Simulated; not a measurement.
# KF (Carobbiite, Fm-3m): thermal expansion from first principles

Aim: the lattice, expansion, heat capacity and bulk modulus of KF (Carobbiite) as it warms.

Measurements to reproduce:
- volume expansion coefficient 104.4 1e-6/K and heat capacity C_P per formula unit 49 J/mol/K near room temperature (given in “High-Throughput Prediction of Finite-Temperature Properties using the Quasi-Harmonic Approximation”, 2016, arXiv:1603.06924)
- volume expansion coefficient 95.1 1e-6/K near room temperature (given in “Descriptors for thermal expansion in solids”, 2017, arXiv:1701.03966)

Main program and level: unnamed code; DFT LDA, scalar-relativistic, plane waves, PAW.

### 1. The structure

The structure is cubic, space group Fm-3m (No. 225). Conventional cell: a = 5.344 Å, b = 5.344 Å, c = 5.344 Å, α = 90.00°, β = 90.00°, γ = 90.00°. K has 6 F at 2.67 Å nearest. Nearest to F lie 6 K at 2.67 Å. Farther neighbours and most contacts between anions are not listed.

### 2. Probe on a coarse mesh

A cheap single point shows whether the cell is a metal or an insulator and how far it is from rest; that sets the k-mesh and the occupations of what follows.

File input.yaml:

```yaml
crystal:
  lattice:
    - [0.0, 2.67185, 2.67185]
    - [2.67185, 0.0, 2.67185]
    - [2.67185, 2.67185, 0.0]
  atoms:
    - { symbol: K, position: [0.0, 0.0, 0.0] }
    - { symbol: F, position: [0.5, 0.5, 0.5] }
kpoints:
  mp_grid: { grid: [6, 6, 6] }
hamiltonian:
  xc: lda
scf:
  occupations: { method: gaussian, width: 0.1 }
output:
  forces: true
  stress: true
  eigenvalues: true
```

Started as:

```bash
> dft run input.yaml --threads 4 --pin off --max-ram 16384MiB --backend cpu --events-out ev --progress --plain --runs-dir out
```

Numbers of over 12 decimals in the logs are rounded to 6 here.

The program printed:

```text
Engine: dft, aarch64-unknown-linux-gnu
Pseudopotentials: kind: paw
Pseudopotential: K, paw, valence charge 9, recommended cutoff 420 eV (normal), K.paw
Pseudopotential: F, paw, valence charge 7, recommended cutoff 420 eV (normal), F.paw
Functional definition: SPW92
  exchange = slater_x
  correlation = pw_c
Crystal: 2 atoms, lattice volume = 38.148 Å³
Basis set: ecut = 420 eV, 725 PW (Γ)
Bands: 12, of which v1, the nominal top of the filled ones, is band 8 counted from 1 (7 counted from 0)
Symmetry: 48 space group operations
Space group: Fm-3m (ITA 225), of the structure as read, at distance tolerance 3.4e-5 Å
k-points: 16 of 216
Non-local potential: K, projectors of the file, l = 0: 3, l = 1: 2, l = 2: 2
Non-local potential: F, projectors of the file, l = 0: 2, l = 1: 2, l = 2: 1
PAW form: soft (Blöchl's): semilocal exchange-correlation on the pseudo side does not see the compensation charge
PAW frozen core: K, regenerated for the run's functional, and the local potential with it (the file was generated under x = pbe(κ = 0.804, μ = 0.219515), c = pbe(β = 0.066725))
PAW frozen core: F, regenerated for the run's functional, and the local potential with it (the file was generated under x = pbe(κ = 0.804, μ = 0.219515), c = pbe(β = 0.066725))
PAW one-centre angular grid: K, 110 points (default); XC on 64 Gauss nodes
PAW one-centre angular grid: F, 110 points (default); XC on 64 Gauss nodes
Initial density: superposition of atomic densities (neutral atoms: chi_scale 0, normalization atom), corrected by the library's trained network
Initial wavefunctions: pseudopotential atomic-orbital guess
Functional: x = slater, c = lda
SCF iter   1: F=—  HF=-2292.754310 eV  |F-HF|=—  |Δ(HF+E_count)|=         —  Δρ=1.54e-2  dr2=6.90e-2  ethr=1.77e-3  ⟨swp⟩=5.3  Hψ=1164  notcnv=0
preconditioner: auto → none  [insulator: Δε(μ)=5.514 eV  Ē_g=17.080 eV  σ=0.100 eV  W_gap=1.00  n_scr=14 (ndim 8)  ℏωp=22.5 eV  f_vac=0.122  D(μ)=0.00/eV (n_scr^D=0)  ε∞_Penn≈2.7]
SCF iter   2: F=—  HF=-2292.740373 eV  |F-HF|=—  |Δ(HF+E_count)|=   1.39e-2  Δρ=1.07e-2  dr2=2.33e-2  ethr=4.31e-4  ⟨swp⟩=2.0  Hψ=489  notcnv=0
SCF iter   3: F=—  HF=-2292.733695 eV  |F-HF|=—  |Δ(HF+E_count)|=   6.68e-3  Δρ=2.17e-3  dr2=8.46e-4  ethr=1.46e-4  ⟨swp⟩=2.0  Hψ=344  notcnv=0
SCF iter   4: F=—  HF=-2292.733400 eV  |F-HF|=—  |Δ(HF+E_count)|=   2.96e-4  Δρ=4.01e-4  dr2=1.97e-5  ethr=5.29e-6  ⟨swp⟩=2.0  Hψ=300  notcnv=0
SCF iter   5: F=—  HF=-2292.733393 eV  |F-HF|=—  |Δ(HF+E_count)|=   7.11e-6  Δρ=1.99e-5  dr2=5.42e-8  ethr=1.23e-7  ⟨swp⟩=2.6  Hψ=297  notcnv=0
SCF iter   6: F=-2292.733393 eV  HF=-2292.733393 eV  |F-HF|=6.51e-9  |Δ(HF+E_count)|=   2.79e-8  Δρ=5.56e-6  dr2=7.49e-9  ethr=3.39e-10  ⟨swp⟩=2.1  Hψ=638  notcnv=0
SCF 1 converged in 6 iterations: F = -2292.733393 eV  dr2 = 7.49e-9
  greatest PAW one-centre occupation: 0.985 electrons in one spin orbital (limit 2), on the K atom at site 0 (counted from 0), in its partial waves of l = 0
SCF converged after 6 iterations
Free energy (F): -2292.733393 eV
Harris-Foulkes:  -2292.733393 eV  (|F-HF|=6.51e-9)
Internal energy: -2292.733393 eV  (E = F + TS)
E sigma→0 (E₀):  -2292.733393 eV
Fermi energy:    3.912815 eV
--- Per-component energies (eV) ---
  E_band       = -129.210523
  E_kinetic    = 459.336478
  E_local      = -1110.579337  (includes V_loc(G=0)·N_el)
  E_nonlocal   = 90.981970
  E_hartree    = 396.867304
  E_xc         = -211.736929
  E_vxc        = -265.500688  (∫ρ·V_xc dr)
  E_paw        = -929.913716  (= ΣΔE_a)
  E_vpaw       = -97.183119  (= ΣTr[D̂ρ^β])
  E_aug_tail   = 0.002025  (compensation charges beyond the density's cutoff)
  E_ewald      = -988.061939
  E_core_change = 0.370752  (= ΣΔE_core)
  E_smearing   = -0.000000  (= −TS)
  E_closure    = -0.000000  (closes the sum)
  Σ components = -2292.733393   (vs F -2292.733393, Δ=0.00e0)
--- Forces (eV/Å), atoms counted from 1 ---
  atom   1  K     -0.00000000     0.00000000     0.00000000
  atom   2  F      0.00000000     0.00000000    -0.00000000
  max |Σ_I F_I| component: 2.90e-29 eV/Å
--- Stress (GPa, compression-positive) ---
       -3.498116       0.000000       0.000000
        0.000000      -3.498116      -0.000000
       -0.000000       0.000000      -3.498116
  P = ⅓ Tr σ = -3.4981 GPa (-34.981 kbar)
--- Band table (eV; the first three rows and the last of 16) ---
  k-point 0: bands = [... 4 lower, -8.0937, 1.0080, 1.0080, 1.0080, 6.8158, 11.5371, 11.5371, 11.5371]
  k-point 1: bands = [... 4 lower, -8.1036, 0.7575, 0.9135, 0.9135, 7.5713, 11.1021, 11.9038, 11.9038]
  k-point 2: bands = [... 4 lower, -8.1229, 0.3449, 0.7312, 0.7312, 9.1461, 10.8109, 12.6395, 12.6395]
  k-point 15: bands = [... 4 lower, -8.2201, 0.6737, 0.8124, 0.8875, 9.6807, 11.3245, 11.8005, 14.3732]
```

Wall time 0.76 s (4 threads of Arm Neoverse V2, shared host); peak memory 0.25 GiB; 1.1 s of CPU time.

This step gave:

```
pressure          : -3.498 GPa
gap on the k-mesh : 5.808 eV
volume per atom   : 19.07 Å³
```

The start is under -3.5 GPa at this level and looks like an insulator or semiconductor on this mesh.

### 3. Relaxation

The vibrations must be taken about the equilibrium of this functional, not about the starting cell, so the structure is relaxed.

input.yaml, the sections that differ from step 2:

```yaml
kpoints:
  mp_grid: { grid: [8, 8, 8] }
scf:
  occupations: { method: gaussian, width: 0.02 }
relax:
  adjacent_minimum: "off"
  f_tol: 0.005
  max_steps: 80
  cell: { stress_tol: 0.05 }
# crystal, hamiltonian, output: as in step 2
```

The program printed:

```text
[...]
Crystal: 2 atoms, lattice volume = 38.148 Å³
Basis set: ecut = 420 eV, 725 PW (Γ)
Bands: 12, of which v1, the nominal top of the filled ones, is band 8 counted from 1 (7 counted from 0)
Symmetry: 48 space group operations
[...]
k-points: 29 of 512
[...]
SCF iter   1: F=—  HF=-2292.754365 eV  |F-HF|=—  |Δ(HF+E_count)|=         —  Δρ=1.54e-2  dr2=6.89e-2  ethr=1.77e-3  ⟨swp⟩=6.1  Hψ=2280  notcnv=0
[...]
SCF iter   6: F=-2292.733483 eV  HF=-2292.733483 eV  |F-HF|=8.03e-9  |Δ(HF+E_count)|=   2.88e-8  Δρ=6.10e-6  dr2=9.12e-9  ethr=3.83e-10  ⟨swp⟩=1.6  Hψ=1044  notcnv=0
SCF 1 converged in 6 iterations: F = -2292.733483 eV  dr2 = 9.12e-9
[...]
relax step   1: F+E_penalty+E_count = -2292.73348302 eV  Δ(F+E_penalty+E_count) = +0.000e0 eV  max|allowed force component| = 2.347e-29 eV/Å  Δτ_max = 0.0000 Å  P = -3.497 GPa  Ω = 38.148 Å³  (6 SCF iters, dr2 threshold 1.00e-7 eV, accepted)
Crystal: 2 atoms, lattice volume = 34.287 Å³
Basis set: ecut = 420 eV, 645 PW (Γ)
[...]
iter 1 solved again at ethr=2.05e-4 eV; its pass at ethr=3.10e-3 eV (dr2=3.28e-2 eV) is discarded
[...]
SCF iter   6: F=-2292.785044 eV  HF=-2292.785044 eV  |F-HF|=2.18e-9  |Δ(HF+E_count)|=   1.65e-7  Δρ=2.96e-6  dr2=2.65e-9  ethr=1.25e-9  ⟨swp⟩=5.0  Hψ=1486  notcnv=0
SCF 2 converged in 6 iterations: F = -2292.785044 eV  dr2 = 2.65e-9
relax step   2: F+E_penalty+E_count = -2292.78504449 eV  Δ(F+E_penalty+E_count) = -5.156e-2 eV  max|allowed force component| = 1.068e-29 eV/Å  Δτ_max = 0.0000 Å  P = +0.508 GPa  Ω = 34.287 Å³  energy of the carried Pulay correction = +1.117e-2 eV  (6 SCF iters, dr2 threshold 2.00e-7 eV, accepted)
Crystal: 2 atoms, lattice volume = 34.733 Å³
[...]
SCF iter   5: F=-2292.784283 eV  HF=-2292.784283 eV  |F-HF|=3.00e-9  |Δ(HF+E_count)|=   2.61e-9  Δρ=4.45e-6  dr2=4.10e-9  ethr=1.25e-9  ⟨swp⟩=3.5  Hψ=1141  notcnv=0
SCF 3 converged in 5 iterations: F = -2292.784283 eV  dr2 = 4.10e-9
relax step   3: F+E_penalty+E_count = -2292.78428338 eV  Δ(F+E_penalty+E_count) = +7.611e-4 eV  max|allowed force component| = 1.170e-28 eV/Å  Δτ_max = 0.0000 Å  P = -0.077 GPa  Ω = 34.733 Å³  energy of the carried Pulay correction = +9.821e-3 eV  (5 SCF iters, dr2 threshold 2.00e-7 eV, accepted)
[...]
relax step   4: F+E_penalty+E_count = -2292.78447777 eV  Δ(F+E_penalty+E_count) = -1.944e-4 eV  max|allowed force component| = 5.423e-30 eV/Å  Δτ_max = 0.0000 Å  P = -0.002 GPa  Ω = 34.673 Å³  energy of the carried Pulay correction = +1.000e-2 eV  (4 SCF iters, dr2 threshold 1.50e-8 eV, accepted)
[...]
relax step   5: F+E_penalty+E_count = -2292.77865450 eV  Δ(F+E_penalty+E_count) = +5.823e-3 eV  max|allowed force component| = 6.262e-30 eV/Å  Δτ_max = 0.0000 Å  P = -0.350 GPa  Ω = 34.673 Å³  stress off target by 3.50e-1 GPa  SCF on the basis re-selected at this cell (its energy is not comparable with the rows above)  (6 SCF iters)
[...]
relax step   6: F+E_penalty+E_count = -2292.77975958 eV  Δ(F+E_penalty+E_count) = -1.105e-3 eV  max|allowed force component| = 9.844e-30 eV/Å  Δτ_max = 0.0000 Å  P = +0.017 GPa  Ω = 34.399 Å³  energy of the carried Pulay correction = +8.188e-4 eV  (4 SCF iters, dr2 threshold 2.00e-7 eV, accepted)
[...]
SCF iter   1: F=—  HF=-2292.778750 eV  |F-HF|=—  |Δ(HF+E_count)|=         —  Δρ=7.68e-5  dr2=3.28e-7  ethr=2.19e-6  ⟨swp⟩=2.3  Hψ=2989  notcnv=0
eigensolver tolerance schedule: the retry pair's looser diagonalisation over-reported the residual by 1068.27 of it (diagonalisation noise at 3.11 of the residual, at the tolerance the schedule requests for it); recorded, not acted on — ethr = c·dr2/N_el stays at c = 1.0e-1
[...]
SCF iter   2: F=—  HF=-2292.778749 eV  |F-HF|=—  |Δ(HF+E_count)|=   9.98e-7  Δρ=3.62e-5  dr2=1.59e-7  ethr=2.05e-9  ⟨swp⟩=2.0  Hψ=571  notcnv=0
[...]
SCF iter   5: F=-2292.778749 eV  HF=-2292.778749 eV  |F-HF|=1.82e-12  |Δ(HF+E_count)|=  5.46e-12  Δρ=2.33e-7  dr2=8.47e-12  ethr=1.00e-12  ⟨swp⟩=3.0  Hψ=1420  notcnv=0
SCF 7 converged in 5 iterations: F = -2292.778749 eV  dr2 = 8.47e-12
relax step   7: F+E_penalty+E_count = -2292.77874894 eV  Δ(F+E_penalty+E_count) = +1.011e-3 eV  max|allowed force component| = 7.560e-30 eV/Å  Δτ_max = 0.0000 Å  P = -0.011 GPa  Ω = 34.399 Å³  stress off target by 1.12e-2 GPa  SCF on the basis re-selected at this cell (its energy is not comparable with the rows above)  (5 SCF iters)
[...]
SCF converged after 5 iterations
Free energy (F): -2292.778749 eV
[...]
Internal energy: -2292.778749 eV  (E = F + TS)
E sigma→0 (E₀):  -2292.778749 eV
Fermi energy:    4.958725 eV
[...]
--- Stress (GPa, compression-positive) ---
       -0.011197      -0.000000      -0.000000
       -0.000000      -0.011197      -0.000000
       -0.000000      -0.000000      -0.011197
  P = ⅓ Tr σ = -0.0112 GPa (-0.112 kbar)
--- Band table (eV; the first three rows and the last of 29) ---
  k-point 0: bands = [... 4 lower, -6.9760, 1.7756, 1.7756, 1.7756, 8.1418, 12.5715, 12.5715, 12.5715]
  k-point 1: bands = [... 4 lower, -6.9826, 1.6007, 1.7037, 1.7037, 8.6233, 12.2836, 12.8089, 12.8089]
  k-point 2: bands = [... 4 lower, -6.9982, 1.2366, 1.5362, 1.5362, 9.7835, 11.9342, 13.4062, 13.4062]
  k-point 28: bands = [... 4 lower, -7.0801, 1.2602, 1.6571, 1.6571, 11.5699, 11.5699, 13.4381, 15.7584]
--- Relaxed structure (5 steps of the walk, 5 accepted, 2 SCFs on fresh bases) ---
  F+E_penalty+E_count = -2292.77874894 eV   max|allowed force component| = 7.560e-30 eV/Å   (the final SCF, on the basis selected at the relaxed cell)
  cell:  # Å, volume = 34.3985 Å³
    - [0, 2.581289, 2.581289]
    - [2.581289, 0, 2.581289]
    - [2.581289, 2.581289, 0]
  atoms:
    - { symbol: K, position: [0, 0, 0] }
    - { symbol: F, position: [0.5, 0.5, 0.5] }
```

It took 2 s on 4 threads; peak memory 0.28 GiB; 5.9 s of CPU time.

The steps of the relaxation:

```
step  energy less that of the first step (eV)  largest force component (eV/Å)  pressure (GPa)  volume (Å³)
   1                                   0.0000                          0.0000           -3.50        38.15
   2                                  -0.0516                          0.0000            0.51        34.29
   3                                  -0.0508                          0.0000           -0.08        34.73
   4                                  -0.0510                          0.0000            0.00        34.67
  5*                                  -0.0452                          0.0000           -0.35        34.67
   6                                  -0.0463                          0.0000            0.02        34.40
  7*                                  -0.0453                          0.0000           -0.01        34.40
```

Relaxation steps marked * repeat the geometry before them on a plane-wave basis chosen anew for their cell, so energy and pressure can jump there.

Forces are held to the 48 operations that the run works with; a distortion that breaks them can't arise in this run.

```
conventional cell, symmetrised  before  after  change
                         a (Å)   5.344  5.163  -3.4 %
                         b (Å)   5.344  5.163  -3.4 %
                         c (Å)   5.344  5.163  -3.4 %
              volume (Å³/atom)   19.07  17.20  -9.8 %
```

Final coordinates:

```xyz
2
Lattice="0.0000 2.5813 2.5813 2.5813 0.0000 2.5813 2.5813 2.5813 0.0000" Properties=species:S:1:pos:R:3 pbc="T T T"
K     0.0000    0.0000    0.0000
F     2.5813    2.5813    2.5813
```

Numbers from this step:

| Quantity | Value |
| --- | --- |
| pressure | -0.01120 GPa |
| gap on the k-mesh | 6.366 eV |
| volume per atom | 17.20 Å³ |

The relaxation ends with a pressure of -0.01 GPa.

(Part 1 of 5 ends here.)

[Logs are printed without paths, hosts, clocks, repeated set-up lines and the standing remarks that a program may print on its own settings, such as how far it seeks lower states.]

[Hosts, paths, dates, database ids (printed as entryN), source tags and the programs' standing remarks are cut or masked in the printed files.]

[A step with changed settings may run another functional than the one named; its input shows which.]
